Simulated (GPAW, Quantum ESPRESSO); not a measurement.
Consider YN (Fm-3m).

```cif
data_structure
_symmetry_space_group_name_H-M 'P 1'
_symmetry_Int_Tables_number 1
_cell_length_a 3.4486
_cell_length_b 3.4486
_cell_length_c 3.4486
_cell_angle_alpha 60.000
_cell_angle_beta 60.000
_cell_angle_gamma 60.000
_cell_volume 29.00
loop_
_atom_site_label
_atom_site_type_symbol
_atom_site_fract_x
_atom_site_fract_y
_atom_site_fract_z
_atom_site_occupancy
Y1 Y 0.00000 0.00000 0.00000 1
N2 N 0.50000 0.50000 0.50000 1
```

Absorber: atom 2, with 6 Y at 2.44 Å (octahedral, site symmetry m-3m). Method: Quantum ESPRESSO XSpectra, PBE, excited-electron core hole (neutral cell), 12-atom cell with 6.0 Å between holes, 6×5×6 k points, dipole transitions, Lorentzian half width 0.3 eV up to 4 eV, rising linearly to 2.5 eV at 25 eV.

**Question.** Where do the maxima of the N K edge fall?

Main maxima up to 24 eV above the zero (height): 4.3 eV (2.25), 8.0 eV (1.68) and 23.1 eV (1.08). A K edge sees empty p states; the first features are N p mixed into the empty d states of the Y neighbours, and the broad ones above probably into the cations' higher empty bands. The total-energy difference is 402.83 eV. One term is added: -7.82 eV, since the hole is spin-paired here and a spin-polarised one costs that much less in the free atom (computed apart). The photon energy is then 395.01 eV. The functional leaves an error of a few eV in such absolute values.

The N K spectrum (energy from the energy zero of the input (xe0, at the border of filled and empty states); intensity scaled to a mean of 1 over the first 20 eV; the points at xe0, where the cut of filled states can leave a spike, are interpolated):

| E (eV) | intensity |
| --- | --- |
| -2.0 | 0.04 |
| -1.0 | 0.07 |
| 0.0 | 0.24 |
| 1.0 | 0.65 |
| 2.0 | 1.13 |
| 3.0 | 1.46 |
| 4.0 | 2.16 |
| 5.0 | 1.60 |
| 6.0 | 1.34 |
| 7.0 | 1.37 |
| 8.0 | 1.68 |
| 9.0 | 1.31 |
| 10.0 | 0.99 |
| 11.0 | 0.96 |
| 12.0 | 0.82 |
| 13.0 | 0.68 |
| 14.0 | 0.62 |
| 15.0 | 0.57 |
| 16.0 | 0.49 |
| 17.0 | 0.48 |
| 18.0 | 0.56 |
| 19.0 | 0.64 |
| 20.0 | 0.75 |
| 21.0 | 0.89 |
| 22.0 | 1.02 |
| 23.0 | 1.08 |
| 24.0 | 1.02 |
| 25.0 | 0.88 |
| 26.0 | 0.75 |
| 27.0 | 0.65 |
| 28.0 | 0.60 |
| 29.0 | 0.57 |
| 30.0 | 0.56 |
| 31.0 | 0.56 |
| 32.0 | 0.57 |

The holes are only 6.0 Å apart, so the shape is probably not converged with cell size; no larger cell was run here. Lifetime broadening is put in by hand, and intensities beyond about 20 eV depend on it and on the partial waves. The structure is a published determination, not relaxed.

Run times and hardware (PBE, YN, cutoff 46 Ry), on shared hosts:

| program | run | atoms | k-mesh | core hole | hardware | wall time |
| --- | --- | --- | --- | --- | --- | --- |
| Quantum ESPRESSO's pw.x | SCF | 2 | 9×9×9 | – | 4 MPI ranks of Arm Neoverse V1 | 4.5 s |
| Quantum ESPRESSO's pw.x | SCF | 12 | 5×5×5 | XCH | 4 MPI ranks of Arm Neoverse V1 | 2.3 min |
| Quantum ESPRESSO's xspectra.x | a stored spectrum broadened anew | 12 | 6×5×6 | XCH | 1 thread of Arm Neoverse V1 | 5.2 s |

Each time is that of one step. Some steps read the files of earlier runs, which need not all be listed here.

[Banner, clock and machine lines of the logs are left out without a mark of their own.]

[Logs are printed without paths, hosts, clocks, repeated set-up lines and the standing remarks that a program may print on its own settings, such as how far it seeks lower states.]

[Hosts, paths, dates, database ids (printed as entryN), source tags and the programs' standing remarks are cut or masked in the printed files.]

[Lists of maxima count a maximum above −3 eV only where it reaches 4 % of the highest in the window and stands out from its surroundings by 2 % of it (1.5 % where it reaches 55 %); shoulders and weaker maxima are passed over, and of the rest the first, up to two pre-edge ones and the few strongest are named.]

[This study's Quantum ESPRESSO runs used version 7.5.]
